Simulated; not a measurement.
# Rh_Be (−1) in a 120-atom cell of Be3N2 (P6_3/mmc), part 2 of 2

Aim: the structure, spin and electronic states of Rh_Be in Be3N2 (P6_3/mmc) with charge −1. The model is a cell of 120 host atoms with 1 Be taken out and 1 Rh put in.

Plane-wave PAW DFT, PBEsol and r2SCAN; relaxation and single points of a defect supercell at fixed charge in a uniform background.

So far: Starting point; Geometry, PBEsol.

## 3. Single point on the relaxed structure

Defect states can disperse in a cell of this size, so the energy is taken again at a 2×2×2 shifted mesh, on the relaxed structure. This run also reports how far each state near the gap is spread, and the spin density at the nuclei.

The sampling is now a 2×2×2 shifted mesh.

The input, qm1_M2.point/input.yaml:

```yaml
crystal:
  checkpoint: "../qm1_M2.relax.run"
  host: checkpoint
total_charge: -1
basis:
  ecutwfc: 420
  xc_grid: 2
hamiltonian:
  xc: pbesol
kpoints:
  mp_grid: { grid: [2, 2, 2], shift: [0.5, 0.5, 0.5] }
magnetization:
  spin_polarized: true
  initial_magnetization: 2
  spin_locking: { lock_magnetization: hard }
scf:
  occupations: { method: fermi_dirac, width: 0.01 }
  max_iter: 80
output:
  forces: true
  eigenvalues: true
  charged_corrections:
    epsilon: [4.54, 4.54, 5.47]
    static_epsilon: [11.71, 11.71, 32.82]
    defect_position: [0.5, 0.5, 0.75]
  eigenstates: { localisation: true }
  populations: true
  efg: {}
  band_densities: [{ bands: [v1, v1] }, { bands: [c1, c1] }]
  write_density: true
  write_potential: true
  volumetric_format: npy
checkpoint:
  read: "../qm1_M2.relax.run"
  write: "../qm1_M2.point.run"
  compress: false
  write_wavefunctions: false
  write_every: 100000
```

The run is started by

```sh
dft run input.yaml --threads 8 --pin off --max-ram 22609MiB --backend cpu --events-out ev --progress --plain --runs-dir out
```

Wall time 2.8 min (8 threads of Arm Neoverse V2, shared host); peak memory 8.9 GiB.

Under PBEsol at a 2×2×2 shifted mesh the largest force component on this structure is 0.03 eV/Å.

From eigenstates.tsv, first k-point; energies on the run's zero. The participation number counts the atoms that a state is spread over, of 120; bands count from 0.

| spin | band | energy (eV) | occupation | participation | largest share on | share |
| --- | --- | --- | --- | --- | --- | --- |
| down | 193 | 7.675 | 1.00 | 52.8 | N116 | 0.07 |
| down | 194 | 7.789 | 1.00 | 51.1 | N120 | 0.05 |
| down | 195 | 7.965 | 1.00 | 54.8 | N57 | 0.05 |
| down | 196 | 8.997 | 1.00 | 3.5 | Rh106 | 0.52 |
| down | 197 | 8.999 | 1.00 | 3.5 | Rh106 | 0.52 |
| down | 198 | 10.082 | 1.00 | 4.0 | Rh106 | 0.46 |
| down | 199 | 10.958 | 0.00 | 3.8 | Rh106 | 0.49 |
| down | 200 | 10.958 | 0.00 | 3.8 | Rh106 | 0.49 |
| down | 201 | 12.582 | 0.00 | 106.7 | Be16 | 0.02 |
| down | 202 | 12.635 | 0.00 | 84.6 | Be107 | 0.02 |
| down | 203 | 12.793 | 0.00 | 86.5 | Be13 | 0.02 |
| up | 195 | 7.947 | 1.00 | 51.0 | N57 | 0.05 |
| up | 196 | 8.669 | 1.00 | 3.9 | Rh106 | 0.49 |
| up | 197 | 8.673 | 1.00 | 3.9 | Rh106 | 0.48 |
| up | 198 | 9.840 | 1.00 | 4.3 | Rh106 | 0.44 |
| up | 199 | 10.181 | 1.00 | 4.2 | Rh106 | 0.45 |
| up | 200 | 10.184 | 1.00 | 4.2 | Rh106 | 0.45 |
| up | 201 | 12.564 | 0.00 | 106.9 | Be16 | 0.02 |
| up | 202 | 12.623 | 0.00 | 84.8 | Be107 | 0.02 |
| up | 203 | 12.775 | 0.00 | 88.6 | Be13 | 0.02 |
| up | 204 | 13.197 | 0.00 | 72.6 | Be77 | 0.04 |
| up | 205 | 13.207 | 0.00 | 98.3 | Be76 | 0.02 |

Under PBEsol at the first k-point of a 2×2×2 shifted mesh, the highest filled state is spin up, spread over 4 of 120 atoms, and the lowest empty one, 0.77 eV above it, is spin down, spread over 4 of 120 atoms.

Löwdin populations of the atoms near the centre, and their excess over far atoms of the same element, which can also hold differences between inequivalent host sites (the log counts sites from 0):

| atom | distance from the centre (Å) | electrons | excess |
| --- | --- | --- | --- |
| Rh106 | 0.01 | 16.940 | - |
| N119 | 1.96 | 6.664 | -0.174 |
| N118 | 1.97 | 6.664 | -0.175 |
| N30 | 1.97 | 6.664 | -0.175 |
| Be95 | 2.34 | 0.522 | 0.003 |
| Be98 | 2.34 | 0.522 | 0.003 |
| Be6 | 2.35 | 0.522 | 0.003 |
| Be97 | 2.35 | 0.522 | 0.003 |

The largest moments in the atoms' spheres: Rh106 0.81, N30 0.11, N118 0.11, N119 0.11, N89 0.01, N58 0.01 μB.

Isotropic hyperfine couplings from the contact spin densities (Fermi contact term with core polarisation, no dipolar part), the largest:

| atom | isotope | distance from the centre (Å) | contact spin density (e/Å³) | A (MHz) |
| --- | --- | --- | --- | --- |
| Rh106 | 103Rh | 0.01 | -3.07 | 32.2 |
| Be107 | 9Be | 2.93 | 0.0750 | -3.5 |
| Be18 | 9Be | 2.94 | 0.0749 | -3.5 |
| Be48 | 9Be | 2.94 | 0.0749 | -3.5 |
| Be77 | 9Be | 2.93 | 0.0749 | -3.5 |
| Be108 | 9Be | 2.93 | 0.0748 | -3.5 |
| Be17 | 9Be | 2.94 | 0.0747 | -3.5 |
| N120 | 14N | 3.26 | 0.0874 | 2.1 |
| N59 | 14N | 3.27 | 0.0860 | 2.1 |
| N88 | 14N | 3.26 | 0.0860 | 2.1 |

Spin density in the ab plane at fractional z = 0.750, through the centre, with atoms of Be and N and Rh within 0.45 Å of it.

Values in units of 1e-1 e/Å³, 13 rows by 16 columns, each cell a mean:
```
0.0 0.0 0.1 0.0 0.0 0.0 0.0 0.0 0.0 0.0 0.1 0.0 0.0 0.0 0.0 0.0
0.0 0.0 0.0 0.0 0.1 0.1 0.1 0.0 0.0 0.0 0.0 0.0 0.0 0.0 0.0 0.0
0.0 0.0 0.0 0.0 0.0 0.1 0.0 0.2 0.5 0.4 0.1 0.0 0.1 0.1 0.0 0.0
0.0 0.1 0.0 0.0 0.0 0.0 0.2 1.1 1.5 0.4 0.1 0.0 0.0 0.0 0.0 0.0
0.1 0.0 0.0 0.0 0.0 0.0 0.3 0.8 0.6 0.7 0.4 0.1 0.1 0.1 0.0 0.2
0.0 0.0 0.0 0.0 0.0 0.0 0.4 2.2 5.9 3.1 0.5 0.7 0.7 0.2 0.0 0.0
0.0 0.0 0.1 0.1 0.0 0.3 2.1 8.4 8.7 2.2 0.9 1.6 0.7 0.1 0.0 0.0
0.0 0.0 0.0 0.0 0.1 0.2 1.0 4.0 2.1 0.3 0.4 0.5 0.1 0.0 0.0 0.0
0.0 0.0 0.0 0.2 0.8 1.2 0.2 0.4 0.2 0.0 0.1 0.0 0.1 0.1 0.0 0.0
0.0 0.0 0.1 0.6 1.5 0.7 0.1 0.0 0.0 0.0 0.0 0.0 0.0 0.0 0.0 0.0
0.2 0.0 0.1 0.2 0.3 0.1 0.0 0.1 0.1 0.0 0.0 0.0 0.0 0.0 0.0 0.0
0.0 0.0 0.0 0.0 0.0 0.0 0.0 0.0 0.0 0.0 0.0 0.0 0.0 0.0 0.0 0.0
0.0 0.0 0.1 0.1 0.0 0.0 0.0 0.0 0.0 0.0 0.0 0.1 0.0 0.0 0.0 0.0
```
Columns run along a (9.8 Å), rows up along b (9.8 Å). Atoms in or near the plane, at fractional coordinates: Be at (0.00, 0.00), Be at (0.15, 0.33), Be at (0.33, 0.15), N at (0.99, 0.16), N at (0.16, 0.99), N at (0.30, 0.30), Be at (0.00, 0.50), Be at (0.17, 0.83), Be at (0.33, 0.67), N at (0.01, 0.67), N at (0.17, 0.50), N at (0.33, 0.84), Be at (0.50, 0.00), Be at (0.67, 0.33) and more.

Electrostatic potential energy in the ab plane at fractional z = 0.750, through the centre, with atoms of Be and N and Rh within 0.45 Å of it. With pseudopotentials it is smooth inside the atoms' cores, unlike the true potential.

Values in eV, 13 rows by 16 columns, each cell a mean:
```
-10  -7 -34  -6  10  10   4 -16  -8  -1 -25  -5   9  11   4 -18
 11   7 -15 -18  -4 -35 -14   9  11   8 -18 -23  -4 -30 -14   8
 11  -2 -25  -7 -17 -31   2  11   4  -1 -19  -5 -18 -36   0  11
-25  -5   8  10   1 -19  -6 -21 -44  -2   9  11   4 -15 -13  -1
-37   4  12   9 -15 -25  -1 -22 -13   6  11  10  -6 -28  -6 -29
-11   1  -3 -14   3   8   9 -14 -42 -24   4 -13  -6   7  10  -1
-29  -7 -46 -25  10  11  -7 -56 -57 -17 -25 -47  -1  12   8 -21
  6   5  -9  -2   9   7  -7 -28  -9   8  -5  -7   7   0  -4  -1
 11  -2 -32 -15 -21 -34   3  10  11   5 -26 -24 -12 -49 -16  11
  3  -4  -7  -1 -33 -16   5   9   1  -1  -9   3  -3 -14   1   9
-41   3  12  10  -5 -28  -8 -24 -45   0  11  11  -4 -31 -11 -26
-10   8  11   6 -11 -14   3 -18 -10   7   9   3  -7  -9   2 -23
-27  -4 -28 -26   7  11  10 -11 -29  -5 -34 -33   7  11  10 -11
```
Columns run along a (9.8 Å; values clipped at the 3rd and 97th percentile), rows up along b (9.8 Å). Atoms in or near the plane, at fractional coordinates: Be at (0.00, 0.00), Be at (0.15, 0.33), Be at (0.33, 0.15), N at (0.99, 0.16), N at (0.16, 0.99), N at (0.30, 0.30), Be at (0.00, 0.50), Be at (0.17, 0.83), Be at (0.33, 0.67), N at (0.01, 0.67), N at (0.17, 0.50), N at (0.33, 0.84), Be at (0.50, 0.00), Be at (0.67, 0.33) and more.

Valence density in the ab plane at fractional z = 0.750, through the centre, with atoms of Be and N and Rh within 0.45 Å of it. It is the smooth field of the valence electrons, not physical close to the nuclei.

Ten steps, logarithmic in the rise over the least value, from '_' (0 e/Å³) to '@' (13 e/Å³), each cell a mean:
```
..--++**##**==::____..::::....::==******==::____..::::..
..::==++++==::..::--====--::..::--==++==::....----==--::
__..::----::::--==****++--..__..::::::....::==++**++--..
____....____::==**##**++::____....::____::==**##**++::__
__..::::....--++****++--....::----::....--++****++--..__
--====--::..::==++==--::::==++++==--....::==++++--::..::
****++--..__..::--::..--==**##**==::____..::--::....--==
##**==::______....__::==++##**++--..______....____--==**
**++--..__..::::....::--++++++--::..____..::::..::--++**
++--....::--==--::....::--==++++==--..::--==--::::--==++
::..::--++**++==::____..==##%%%%**==--++**++==......::--
__..--++####**--..____--##@@@@@@**==++**##++--______....
..::==**##**==::____::++%%@@@@##====**##**==..__..::::..
..::--++++==::....::--++####**==::==++++==::..::--==--::
__..::----::..::--========--::....::----::::==++**++==..
____....__..--==****++--::______......__::==**####++--__
__..::..__::==**##**++::______..::::__..--++**##**==..__
------::..--++****++--....::--====--....::==++++==::..::
**++==::..::--====--::::--++****++--..__..::----::::--==
##**==..__..::::::....--++**##**==::______....__..--++**
**++::____....::..__::==++****++::____..::::..__::==**##
==--....::------::..::--==++==--....::======::..::--++++
::..::--++**++==::__..::::--::..::==++****==::__..::----
__::==++####++--..____......__::==**####++--..____......
```
Columns run along a (9.8 Å), rows up along b (9.8 Å). Atoms in or near the plane, at fractional coordinates: Be at (0.00, 0.00), Be at (0.15, 0.33), Be at (0.33, 0.15), N at (0.99, 0.16), N at (0.16, 0.99), N at (0.30, 0.30), Be at (0.00, 0.50), Be at (0.17, 0.83), Be at (0.33, 0.67), N at (0.01, 0.67), N at (0.17, 0.50), N at (0.33, 0.84), Be at (0.50, 0.00), Be at (0.67, 0.33) and more.

## 4. Single point on the relaxed structure, r2SCAN

r2SCAN on the same structure is run to see how far the result rests on the functional, though not on the errors that semilocal functionals share; the sampling changes too, to one point at (¼, ¼, ¼), so differences hold both changes. This run also reports how far each state near the gap is spread, and the spin density at the nuclei.

The sampling is now one point at (¼, ¼, ¼).

qm1_M2.r2scan/input.yaml, as its differences from qm1_M2.point/input.yaml of step 3:

```diff
@@ -5,8 +5,8 @@
 basis:
-  ecutwfc: 420
+  ecutwfc: 500
   xc_grid: 2
 hamiltonian:
-  xc: pbesol
+  xc: r2scan
 kpoints:
-  mp_grid: { grid: [2, 2, 2], shift: [0.5, 0.5, 0.5] }
+  mp_grid: { grid: [1, 1, 1], shift: [0.25, 0.25, 0.25] }
 magnetization:
@@ -33,4 +33,3 @@
 checkpoint:
-  read: "../qm1_M2.relax.run"
-  write: "../qm1_M2.point.run"
+  write: "../qm1_M2.r2scan.run"
   compress: false
```

It took 88 s on 8 threads; peak memory 3.8 GiB.

Under r2SCAN at one point at (¼, ¼, ¼) the largest force component on this structure is 0.21 eV/Å, so it isn't at rest in these settings.

Under r2SCAN at one point at (¼, ¼, ¼), the highest filled state is spin down, spread over 4 of 120 atoms, and the lowest empty one, 1.26 eV above it, is spin down, spread over 3 of 120 atoms.

The largest moments in the atoms' spheres: Rh106 0.90, N30 0.11, N118 0.11, N119 0.11, N29 0.01, N28 0.01 μB.

Contact couplings A = (2/3) μ0 ge μB gN μN ρs / (2S h), for each element's most abundant magnetic isotope:

| atom | isotope | distance from the centre (Å) | contact spin density (e/Å³) | A (MHz) |
| --- | --- | --- | --- | --- |
| Rh106 | 103Rh | 0.01 | -5.76 | 60.4 |
| N30 | 14N | 1.97 | 0.185 | 4.4 |
| N119 | 14N | 1.96 | 0.184 | 4.4 |
| N118 | 14N | 1.97 | 0.184 | 4.4 |
| Be48 | 9Be | 2.94 | 0.0673 | -3.1 |

Spin density in the ab plane at fractional z = 0.750, through the centre, with atoms of Be and N and Rh within 0.45 Å of it.

Values in units of 1e-1 e/Å³, 13 rows by 16 columns, each cell a mean:
```
0.0 0.0 0.1 0.0 0.0 0.0 0.0 0.0 0.0 0.0 0.1 0.0 0.0 0.0 0.0 0.0
0.0 0.0 0.0 0.0 0.0 0.1 0.0 0.0 0.0 0.0 0.0 0.0 0.0 0.0 0.0 0.0
0.0 0.0 0.0 0.0 0.0 0.1 0.0 0.2 0.5 0.4 0.1 0.0 0.1 0.1 0.0 0.0
0.0 0.0 0.0 0.0 0.0 0.0 0.2 1.1 1.5 0.4 0.1 0.0 0.0 0.0 0.0 0.0
0.0 0.0 0.0 0.0 0.0 0.0 0.2 0.8 0.7 0.7 0.5 0.1 0.1 0.1 0.0 0.1
0.0 0.0 0.0 0.0 0.0 0.0 0.4 2.5 6.6 3.5 0.5 0.7 0.7 0.2 0.0 0.0
0.0 0.0 0.1 0.1 0.0 0.3 2.3 9.2 9.6 2.4 0.9 1.6 0.7 0.1 0.0 0.0
0.0 0.0 0.0 0.0 0.0 0.2 1.1 4.5 2.3 0.3 0.4 0.5 0.1 0.0 0.0 0.0
0.0 0.0 0.0 0.2 0.8 1.3 0.2 0.4 0.2 0.0 0.0 0.0 0.1 0.1 0.0 0.0
0.0 0.0 0.1 0.6 1.5 0.7 0.1 0.0 0.0 0.0 0.0 0.0 0.0 0.0 0.0 0.0
0.2 0.0 0.1 0.2 0.3 0.1 0.0 0.1 0.1 0.0 0.0 0.0 0.0 0.0 0.0 0.0
0.0 0.0 0.0 0.0 0.0 0.0 0.0 0.0 0.0 0.0 0.0 0.0 0.0 0.0 0.0 0.0
0.0 0.0 0.1 0.1 0.0 0.0 0.0 0.0 0.0 0.0 0.0 0.0 0.0 0.0 0.0 0.0
```
Columns run along a (9.8 Å), rows up along b (9.8 Å). Atoms in or near the plane, at fractional coordinates: Be at (0.00, 0.00), Be at (0.15, 0.33), Be at (0.33, 0.15), N at (0.99, 0.16), N at (0.16, 0.99), N at (0.30, 0.30), Be at (0.00, 0.50), Be at (0.17, 0.83), Be at (0.33, 0.67), N at (0.01, 0.67), N at (0.17, 0.50), N at (0.33, 0.84), Be at (0.50, 0.00), Be at (0.67, 0.33) and more.

From the caveats of place-levels on the PBEsol run of this state at a 2×2×2 shifted mesh, each cut to its opening words:

- charge −1 (2 μB): its displacements don't fall off away from the defect: farther atoms stand 0.014 Å off the host's places

## 5. Summary of results

| Property | Result |
| --- | --- |
| charge | −1 |
| total moment | 2.00 μB, locked in the input |
| energy over the lowest state of this charge, uncorrected | 0.31 eV |
| energy gained in the first finished relaxation of this state as set up | 11.68 eV, from the randomly displaced start |
| largest displacement from the ideal sites (PBEsol) | 0.33 Å |
| neighbours of Rh106 (PBEsol) | N 1.96, N 1.97, N 1.97, Be 2.34, Be 2.35, Be 2.35, Be 2.35, Be 2.35, Be 2.35 Å |
| correction by place-levels, image charge and alignment (PBEsol) | -0.25 eV |
| move of Rh106 off its site | 0.00 Å |
| highest filled state at the first k-point (PBEsol, 2×2×2 shifted mesh) | spin up, spread over 4 of 120 atoms |
| lowest empty state at the first k-point (PBEsol, 2×2×2 shifted mesh) | 0.77 eV above it, spin down, spread over 4 of 120 atoms |
| largest moment in an atom's sphere (PBEsol, 2×2×2 shifted mesh) | 0.81 μB on Rh106 |
| largest contact hyperfine coupling (PBEsol, 2×2×2 shifted mesh) | 32 MHz (103Rh, Rh106) |
| highest filled state at the first k-point (r2SCAN, one point at (¼, ¼, ¼)) | spin down, spread over 4 of 120 atoms |
| lowest empty state at the first k-point (r2SCAN, one point at (¼, ¼, ¼)) | 1.26 eV above it, spin down, spread over 3 of 120 atoms |
| largest moment in an atom's sphere (r2SCAN, one point at (¼, ¼, ¼)) | 0.90 μB on Rh106 |

**Reading.** At charge −1 the cell relaxes by 11.68 eV from its start (a figure that depends in part on that start) in its first finished relaxation; after the last one (PBEsol) atoms stand up to 0.33 Å from the ideal sites; at the first k-point (PBEsol, 2×2×2 shifted mesh) the highest filled state is spread over 4 of 120 atoms and the lowest empty one lies 0.77 eV above it. place-levels (PBEsol) holds charge −1 at 0 μB (lowest) and 2 μB (0.30 eV over the lowest), and puts (0/−1) at 1.87 eV above the valence top, with a gap of 3.25 eV. Another run of this charge, with another spin or start, lies 0.31 eV lower under PBEsol at a 2×2×2 shifted mesh, so this is not the ground state. The energy fell by 11.680 eV from the randomly displaced start; against the sites as typed, N119 ends farthest off, by 0.33 Å, once the mean shift is taken out. Limits (PBEsol results): PBEsol makes the gap too small and tends to spread out bound carriers; spin–orbit coupling, which can matter with heavy atoms, is left out.

[Logs are printed without paths, hosts, clocks, repeated set-up lines and the standing remarks that a program may print on its own settings, such as how far it seeks lower states.]

[Hosts, paths, dates, database ids (printed as entryN), source tags and the programs' standing remarks are cut or masked in the printed files.]

[A defect's name tells the site on which it was built; relaxed atoms can leave that site.]

[For some hosts the program warned that the k-mesh of the response run may be too coarse for force constants and the static dielectric constant; such warnings are not shown here.]
